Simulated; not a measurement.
Related calculations, starting from NaSrYWO6 (F-43m).

```yaml
crystal:
  lattice:
    - [0.00000, 4.17202, 4.17202]
    - [4.17202, 0.00000, 4.17202]
    - [4.17202, 4.17202, 0.00000]
  atoms:
    - { symbol: Na, position: [0.25000, 0.25000, 0.25000] }
    - { symbol: Sr, position: [0.75000, 0.75000, 0.75000] }
    - { symbol: Y, position: [0.50000, 0.50000, 0.50000] }
    - { symbol: W, position: [0.00000, 0.00000, 0.00000] }
    - { symbol: O, position: [0.76667, 0.23333, 0.23333] }
    - { symbol: O, position: [0.23333, 0.76667, 0.76667] }
    - { symbol: O, position: [0.76667, 0.76667, 0.23333] }
    - { symbol: O, position: [0.23333, 0.23333, 0.76667] }
    - { symbol: O, position: [0.23333, 0.76667, 0.23333] }
    - { symbol: O, position: [0.76667, 0.23333, 0.76667] }
```

The cell and positions are those that the Materials Project relaxed with its own functionals (PBE, PBE+U or r2SCAN), kept fixed. Spin-orbit coupling is left out unless a run names it.

Gaps on one mesh (4×4×4 mesh, 605 empty bands, screening to 150 eV, PAW set soft_1 files) as the start is changed. Program: an electronic-structure code.

```tsv
run	U (eV)	start gap (eV)	G0W0 gap (eV)
PBE	0	2.453	3.775
PBE+U(W-d,1)	1	2.482	3.747
PBE+U(W-d,5)	5	2.627	3.618
```

**Question.** Fit the last column against U by a straight line and predict the withheld run, PBE+U(W-d,3) (U = 3). How good is the prediction?

Least squares: the means are x = 2 and y = 3.713 eV; Σ(x − x̄)(y − ȳ) = -0.4411 and Σ(x − x̄)² = 14, so the slope is -0.03151.

G0W0: 3.776 −0.0315 x eV, with an r.m.s. residual of 0.001 eV. It predicts 3.682 eV; the run gave 3.686 eV, a miss of +0.004 eV, 3 % of the range of the series. The prediction is good.

The slopes are 0.035 (start) and -0.032 (G0W0) eV per unit.

Limits: not at the basis limit; no spin-orbit coupling.

Wall times in the study that this comes from, which may hold more runs than are used here (G0W0, NaSrYWO6, 10 atoms, k-mesh 4×4×4, cutoff 420 eV, 605 empty bands, screening cutoff 150 eV, contour deformation), all on 1 × NVIDIA H100 80GB HBM3 (shared by up to 6 runs) with 2 threads of AMD EPYC 7R13 (Zen 3), shared host:

| level | runs | wall time |
| --- | --- | --- |
| PBE | 1 | 21 s |
| PBE+U | 3 | 34 to 43 s each |

[Paths, hosts, dates, memory and timing lines, banners, echoed tables and standing remarks are left out of the program output.]

[Logs are printed without paths, hosts, clocks, repeated set-up lines and the standing remarks that a program may print on its own settings, such as how far it seeks lower states.]

[Runs of the session that timed out or met a known fault of the program may be left out.]

[Cells called generated may have been cut or substituted from an entry of the Crystallography Open Database or the Materials Project.]

[Hosts, paths, dates, database ids (printed as entryN), source tags and the programs' standing remarks are cut or masked in the printed files.]
